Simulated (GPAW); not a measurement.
# AgCl (Chlorargyrite): one start, several treatments of the self-energy

Aim: compare treatments of exchange, screening and correlation for the gap of AgCl (Chlorargyrite).

Program: GPAW 26.7.0. Level of theory: LDA and many-body steps on it, plane waves. Results are calculated unless marked as measured.

The database entry behind the starting cell differs from later determinations by our own check (an axis about 1.4 % short against later determinations), so it need not match the best structure at ambient conditions.

### Step 1. The structure

The structure is cubic, space group Fm-3m (No. 225). The conventional cell has a = 5.470 Å, b = 5.470 Å, c = 5.470 Å, α = 90.00°, β = 90.00°, γ = 90.00°. Nearest to Ag lie 6 Cl at 2.74 Å. Nearest to Cl lie 6 Ag at 2.74 Å. Farther neighbours and most contacts between anions are not listed.

Coordinates:

```cif
data_structure
_symmetry_space_group_name_H-M 'Fm-3m'
_symmetry_Int_Tables_number 225
_cell_length_a 5.4700
_cell_length_b 5.4700
_cell_length_c 5.4700
_cell_angle_alpha 90.000
_cell_angle_beta 90.000
_cell_angle_gamma 90.000
_cell_volume 163.67
loop_
_atom_site_label
_atom_site_type_symbol
_atom_site_symmetry_multiplicity
_atom_site_Wyckoff_symbol
_atom_site_fract_x
_atom_site_fract_y
_atom_site_fract_z
_atom_site_occupancy
Ag1 Ag 4 a 0.00000 0.00000 0.00000 1
Cl1 Cl 4 b 0.50000 0.00000 0.00000 1
```

The cell and positions come from the Crystallography Open Database and are kept as given unless a step says otherwise.

### Step 2. Empty states on the mesh, 6×6×6 mesh, 225 bands

This step: GPAW 26.7.0; DFT, LDA, plane waves, PAW.

The sums over transitions need many empty states on a uniform mesh; this step solves for them.

The input, run.py:

```python
import json
import numpy as np
from gpaw.mpi import world
from gpaw import GPAW

calc = GPAW('gs.gpw').fixed_density(kpts={'size': (6, 6, 6), 'gamma': True},
    parallel={'domain': 1, 'band': 1},
    txt='nscf.txt')
calc.diagonalize_full_hamiltonian(nbands=225)
calc.write('full.gpw', mode='all')
res = {}
kpts = calc.get_ibz_k_points()
res['kpts'] = kpts
res['eigenvalues'] = [calc.get_eigenvalues(kpt=k) for k in range(len(kpts))]
res['n_electrons'] = calc.get_number_of_electrons()

if world.rank == 0:
    with open('result.json', 'w') as f:
        json.dump(res, f, default=lambda x: x.tolist())
```

Launch:

```console
mpirun -n 4 gpaw python run.py
```

Numbers of over 12 decimals in the logs are rounded to 6 here.

Output:

```text
Diagonalizing LCAO Hamiltonian
Converting LCAO to pw mode
convergence criteria:
- Maximum integral of absolute [eigenst]ate change: 4e-08 eV^2 / valence electron
maximum number of iterations: 100

SCF iterations
|iter     |     time |      energy | eigst |  dens |
|iter:   1|  |             | +0.90 |       |
|iter:   2|  |             | -0.72 |       |
|iter:   3|  |             | -2.16 |       |
|iter:   4|  |             | -3.36 |       |
|iter:   5|  |             | -4.66 |       |
|iter:   6|  |             | -5.78 |       |
|iter:   7|  |             | -7.05 |       |
|iter:   8|  |             | -7.74c|       |
SCF steps: 8
  __  _  _
 | _ |_)|_||  |
 |__||  | ||/\| - 26.7.0

Input parameters:
  mode=PW(ecut=450.000000),
  convergence={'density': 1e-06, 'bands': -3},
  gpts=array([20, 20, 20]),
  kpts=MonkhorstPack(size=(6, 6, 6), gamma=True),
  maxiter=100,
  nbands=19,
  occupations=Occupations(name='fermi-dirac', width=0.001, fixmagmom=False),
  parallel={'domain': 1, 'band': 1},
  xc=XC(name='LDA')
Matrix size: 911x911
# Writing to full.gpw (mode='all')
  [... matrices ...]

timing:  # [seconds]
  Total: 3.009  # ━━━━━━━━━━━━━━━━━━━━━━━━━━━━━━━━━━━━━━━━━━━━━━━━━━━━━━━━━━━
```

The job ended after 8.4 s (4 MPI ranks of Intel Xeon 6975P-C (Granite Rapids), shared host; peak memory 0.94 GiB).

Numbers from this step:

| Property | Result |
| --- | --- |
| gap | 0.5973 eV |
| k of the valence top | 0.5, 0.5, 0.5 |
| k of the conduction bottom | 0, 0, 0 |
| least direct gap | 3.099 eV |
| k points computed | 16 |
| lowest point of the top converged band, above the valence top | 165.1768 eV |

On this mesh the gap is 0.597 eV.

### Step 3. G0W0, Godby-Needs plasmon pole

Now the one-shot GW correction: screening in the RPA, then the self-energy of the levels asked for.

This step: G0W0 with a vertex from the rALDA kernel on LDA, plane waves, PAW.

The input, run.py:

```python
import json
import numpy as np
from gpaw.mpi import world
from gpaw.response.g0w0 import G0W0

gw = G0W0('full.gpw',
    filename='gw',
    kpts=[0, 15],
    bands=(10, 14),
    ecut=175,
    nbands=215,
    integrate_gamma='WS',
    ppa=True,
    xc='rALDA',
    fxc_mode=None,
    fxc_modes=['GWP', 'GWS', 'GWG'],
    do_GW_too=True)
gw.calculate()
res = {mode: {k: v for k, v in r.items() if k != 'sigma_eskwn'}
       for mode, r in gw.all_results.items()}

if world.rank == 0:
    with open('result.json', 'w') as f:
        json.dump(res, f, default=lambda x: x.tolist())
```

Launch:

```console
mpirun -n 4 gpaw python run.py
```

Output:

```text
Using integrator: PointIntegrator
FrequencyGridDescriptor(from 0.000+0.000j to 0.000+27.211j eV, 2 points)
Nonperiodic BCs:  [False False False]
Using integrator: PointIntegrator
FrequencyGridDescriptor(from 0.000+0.000j to 0.000+27.211j eV, 2 points)
Nonperiodic BCs:  [False False False]
  ___  _ _ _
 |   || | | |
 | | || | | |
 |__ ||_____|
 |___|

BZ k-points: Symmetries present (total): 48

  [... matrices ...]
216 k-points: 6 x 6 x 6 Monkhorst-Pack grid + [1/12,1/12,1/12]
16 k-points in the irreducible part of the Brillouin zone
       k-points in crystal coordinates                weights
   0:     0.00000000    0.00000000    0.00000000          1/216
   1:     0.16666667    0.16666667    0.00000000          6/216
   2:     0.16666667    0.16666667    0.16666667          8/216
   3:     0.33333333    0.16666667    0.16666667         12/216
   4:     0.33333333    0.33333333   -0.33333333         12/216
   5:     0.33333333    0.33333333    0.00000000          6/216
   6:     0.33333333    0.33333333    0.16666667         24/216
   7:     0.33333333    0.33333333    0.33333333          8/216
   8:     0.50000000    0.33333333   -0.33333333         24/216
   9:     0.50000000    0.33333333   -0.16666667         12/216
          ...
  15:     0.50000000    0.50000000    0.50000000          4/216

Distributing spins, k-points and bands (1 x 2 x 4) over 4 processes
Number of blocks: 1

Quasi particle states:
k-points (IBZ indices): [0, 15]
Band range: (10, 14)
  [... matrices ...]
Computational parameters:
Plane wave cut-off: 175 eV
Number of bands: 215
Coulomb cutoff: None
Broadening: 0.1 eV

fxc modes: GW, GWG, GWP, GWS
Kernel: rALDA
Using Godby-Needs plasmon-pole approximation:
  Fitting energy: i*E0, E0 = 1.000 Hartree
Summing all q:

Calculating screened Coulomb potential
No Coulomb truncation
FrequencyGridDescriptor(from 0.000+0.000j to 0.000+27.211j eV, 2 points)
Removing empty qpoint cache files...

Calculating chi0 body with:
    Ground state adapter containing:
    Number of spins: 1
    Number of kpoints: 216
    Number of irreducible kpoints: 16
    Number of completely occupied states: 12
    Number of partially occupied states: 12
    Occupied states memory: 1.46484375 M / cpu

    Linear response parametrization:
    q_c: [1.3877787807814457e-17, 1.3877787807814457e-17, 1.3877787807814457e-17]
    Number of frequency points: 2
    Planewave cutoff: 175.0
    Number of bands: 215
    Number of planewaves: 181
    Broadening (eta): 1e-06
    comm.size: 4
    kncomm.size: 4
    blockcomm.size: 1

    Memory estimate of potentially large arrays:
        chi0_wGG: 0.999786 M / cpu
Integrating chi0 body.

Symmetries of q_c:
    Direct symmetries (Uq -> q): 48
    Indirect symmetries (TUq -> q): 0
In total 48 allowed symmetries.

  [... matrices ...]
16 groups of equivalent kpoints. 92.592593% reduction.

Integral kind: response function
Integrating chi0 head and wings.

Symmetries of q_c:
    Direct symmetries (Uq -> q): 48
    Indirect symmetries (TUq -> q): 0
In total 48 allowed symmetries.

  [... matrices ...]
16 groups of equivalent kpoints. 92.592593% reduction.

Integral kind: response function wings
Calculating rALDA kernel at 175.0 eV cutoff
q point 0 complete
q point 1 complete
q point 2 complete
q point 3 complete
q point 4 complete
q point 5 complete
q point 6 complete
q point 7 complete
q point 8 complete
q point 9 complete
q point 10 complete
[... the further q-points ...]

Results:
f:      Occupation numbers
eps:     KS-eigenvalues [eV]
vxc:     KS vxc [eV]
exx:     Exact exchange [eV]
sigma:   Self-energies [eV]
dsigma:  Self-energy derivatives
Z:       Renormalization factors
qp:      QP-energies [eV]

k-point 0 (0): (0.000, 0.000, 0.000)                GWP
band       f     eps     vxc     exx   sigma  dsigma       Z      qp
                                                                  GWP
  10   1.000   1.781 -17.116 -20.950   2.748  -0.304   0.767   0.948
  11   1.000   1.781 -17.116 -20.950   2.748  -0.304   0.767   0.948
  12   0.000   4.879 -13.418  -8.863  -3.877  -0.225   0.816   5.432
  13   0.000  14.830 -14.294  -8.467  -4.804  -0.246   0.803  15.651
                                                                  GWS
  10   1.000   1.781 -17.116 -20.950   3.085  -0.259   0.794   1.186
  11   1.000   1.781 -17.116 -20.950   3.085  -0.259   0.794   1.186
[...]
GWG
[...]
GW
[...]
k-point 1 (15): (0.500, 0.500, 0.500)                GWP
band       f     eps     vxc     exx   sigma  dsigma       Z      qp
                                                                  GWP
[...]
GWS
[...]
GWG
[...]
GW
[...]
11   1.000   4.282 -25.848 -30.343   3.806  -0.264   0.791   3.737
  12   0.000   8.097 -10.803  -6.107  -3.968  -0.204   0.831   8.702
  13   0.000  10.810 -16.968 -10.300  -5.198  -0.266   0.790  11.972
```

The job ended after 16 min (4 MPI ranks; peak memory 3 GiB; 65 min of CPU time).

This step gave:

| Quantity | Value |
| --- | --- |
| gap with the vertex in the polarisability | 1.639 eV |
| gap with the vertex in the self-energy | 2.190 eV |
| gap with the vertex in both | 2.039 eV |
| G0W0 gap on the points computed | 1.819 eV |
| least direct G0W0 gap on the computed points | 4.642 eV |
| Z at the valence top | 0.7910 |
| Z at the conduction bottom | 0.8241 |
| starting gap on the mesh | 0.5973 eV |
| k of the valence top | 0.5, 0.5, 0.5 |
| k of the conduction bottom | 0, 0, 0 |

The gap on the mesh goes from 0.60 eV to 1.82 eV, a correction of +1.22 eV.

### Step 4. G0W0 with rALDA vertex

Edit run.py of step 3 so:

```diff
@@ -9,4 +9,4 @@
     bands=(10, 14),
-    ecut=175,
-    nbands=215,
+    ecut=105,
+    nbands=99,
     integrate_gamma='WS',
@@ -14,5 +14,3 @@
     xc='rALDA',
-    fxc_mode=None,
-    fxc_modes=['GWP', 'GWS', 'GWG'],
-    do_GW_too=True)
+    fxc_mode='GWG')
 gw.calculate()
```

Launch:

```console
mpirun -n 4 gpaw python run.py
```

Output:

```text
Using integrator: PointIntegrator
FrequencyGridDescriptor(from 0.000+0.000j to 0.000+27.211j eV, 2 points)
Nonperiodic BCs:  [False False False]
Using integrator: PointIntegrator
FrequencyGridDescriptor(from 0.000+0.000j to 0.000+27.211j eV, 2 points)
Nonperiodic BCs:  [False False False]
  ___  _ _ _
 |   || | | |
 | | || | | |
 |__ ||_____|
 |___|

BZ k-points: Symmetries present (total): 48

  [... matrices ...]
216 k-points: 6 x 6 x 6 Monkhorst-Pack grid + [1/12,1/12,1/12]
16 k-points in the irreducible part of the Brillouin zone
       k-points in crystal coordinates                weights
   0:     0.00000000    0.00000000    0.00000000          1/216
   1:     0.16666667    0.16666667    0.00000000          6/216
   2:     0.16666667    0.16666667    0.16666667          8/216
[...]
9:     0.50000000    0.33333333   -0.16666667         12/216
          ...
  15:     0.50000000    0.50000000    0.50000000          4/216

Distributing spins, k-points and bands (1 x 2 x 4) over 4 processes
Number of blocks: 1

Quasi particle states:
k-points (IBZ indices): [0, 15]
Band range: (10, 14)
  [... matrices ...]
Computational parameters:
Plane wave cut-off: 105 eV
Number of bands: 99
Coulomb cutoff: None
Broadening: 0.1 eV

fxc modes: GWG
Kernel: rALDA
Using Godby-Needs plasmon-pole approximation:
  Fitting energy: i*E0, E0 = 1.000 Hartree
Summing all q:

Calculating screened Coulomb potential
No Coulomb truncation
FrequencyGridDescriptor(from 0.000+0.000j to 0.000+27.211j eV, 2 points)
Removing empty qpoint cache files...

Calculating chi0 body with:
    Ground state adapter containing:
    Number of spins: 1
    Number of kpoints: 216
    Number of irreducible kpoints: 16
    Number of completely occupied states: 12
[...]
Linear response parametrization:
    q_c: [1.3877787807814457e-17, 1.3877787807814457e-17, 1.3877787807814457e-17]
    Number of frequency points: 2
    Planewave cutoff: 105.0
    Number of bands: 99
    Number of planewaves: 113
    Broadening (eta): 1e-06
    comm.size: 4
    kncomm.size: 4
    blockcomm.size: 1

    Memory estimate of potentially large arrays:
        chi0_wGG: 0.389679 M / cpu
Integrating chi0 body.

Symmetries of q_c:
    Direct symmetries (Uq -> q): 48
    Indirect symmetries (TUq -> q): 0
In total 48 allowed symmetries.

  [... matrices ...]
16 groups of equivalent kpoints. 92.592593% reduction.

Integral kind: response function
Integrating chi0 head and wings.

Symmetries of q_c:
    Direct symmetries (Uq -> q): 48
    Indirect symmetries (TUq -> q): 0
In total 48 allowed symmetries.

  [... matrices ...]
16 groups of equivalent kpoints. 92.592593% reduction.

Integral kind: response function wings
Calculating rALDA kernel at 105.0 eV cutoff
q point 0 complete
q point 1 complete
q point 2 complete
[...]
q point 9 complete
q point 10 complete
[... the further q-points ...]

Results:
f:      Occupation numbers
eps:     KS-eigenvalues [eV]
vxc:     KS vxc [eV]
exx:     Exact exchange [eV]
sigma:   Self-energies [eV]
dsigma:  Self-energy derivatives
Z:       Renormalization factors
qp:      QP-energies [eV]

k-point 0 (0): (0.000, 0.000, 0.000)                GWG
band       f     eps     vxc     exx   sigma  dsigma       Z      qp
                                                                  GWG
  10   1.000   1.781 -17.116 -20.950   3.249  -0.271   0.787   1.320
  11   1.000   1.781 -17.116 -20.950   3.249  -0.271   0.787   1.320
  12   0.000   4.879 -13.418  -8.863  -3.200  -0.197   0.835   6.011
[...]
k-point 1 (15): (0.500, 0.500, 0.500)                GWG
band       f     eps     vxc     exx   sigma  dsigma       Z      qp
                                                                  GWG
[...]
12   0.000   8.097 -10.803  -6.107  -3.397  -0.187   0.843   9.192
  13   0.000  10.810 -16.968 -10.300  -4.637  -0.249   0.801  12.436
```

Wall time 2.3 min (4 MPI ranks); peak memory 1.8 GiB; 8.9 min of CPU time.

Numbers from this step:

```yaml
quasiparticle_gap_on_the_points_computed: 2.032 eV
least_direct_quasiparticle_gap_on_the_computed_points: 4.691 eV
z_at_the_valence_top: 0.7963
z_at_the_conduction_bottom: 0.8352
starting_gap_on_the_mesh: 0.5973 eV
k_of_the_valence_top: 0.5, 0.5, 0.5
k_of_the_conduction_bottom: 0, 0, 0
```

Against G0W0 in GPAW (6×6×6 mesh, 215 bands, screening to 175 eV, Godby-Needs plasmon pole), the gap moves by +0.214 eV.

### Step 5. Side by side

Times are wall times on 4 MPI ranks of Intel Xeon 6975P-C (Granite Rapids), shared host. The host was busy with other work, so they are no guide to cost.

```tsv
run	mesh	bands	screening cutoff (eV)	DFT gap (eV)	gap on the mesh (eV)	direct (eV)	time
G0W0, Godby-Needs plasmon pole	6×6×6	215	175	0.597	1.819	4.642	16 min
G0W0 with rALDA vertex	6×6×6	99	105	0.597	2.032	4.691	2.3 min
```

### Step 6. Results

```
G0W0, Godby-Needs plasmon pole : 1.819 eV
G0W0 with rALDA vertex         : 2.032 eV
known limits                   : not at the basis limit; d shell near the gap, gap tends to lie low; no spin-orbit coupling; coarse k mesh
```

G0W0 with rALDA vertex: +0.214 eV against G0W0, Godby-Needs plasmon pole, at other bands or cutoff, so not like for like. With the rALDA kernel as a vertex the gap is 1.64 eV (in the polarisability), 2.19 eV (in the self-energy) and 2.04 eV (in both), against 1.82 eV without. Bands and cutoff are finite, so the gap is not at the basis limit. The miss can reach some tenths of an eV and take either sign; the mesh is an error of its own. These stock PAW sets were not made for GW. In the G0W0 runs levels were corrected at 2 k points alone, so a gap called «on the mesh» is the least over those, and an edge elsewhere would be missed. The 6×6×6 mesh is coarse for this cell, which bears on the long-range parts of exchange and screening. A d shell, filled or nearly so, lies near the gap. One-shot GW converges very slowly in bands there, not always from below, and on a semilocal start the gap tends to come out low; starts rich in exact exchange can overshoot instead. The many-body steps are scalar-relativistic: spin-orbit coupling is not in them.

[Paths, hosts, dates, memory and timing lines, banners, echoed tables and standing remarks are left out of the program output.]

[Logs are printed without paths, hosts, clocks, repeated set-up lines and the standing remarks that a program may print on its own settings, such as how far it seeks lower states.]

[Runs of the session that timed out or met a known fault of the program may be left out.]

[Hosts, paths, dates, database ids (printed as entryN), source tags and the programs' standing remarks are cut or masked in the printed files.]
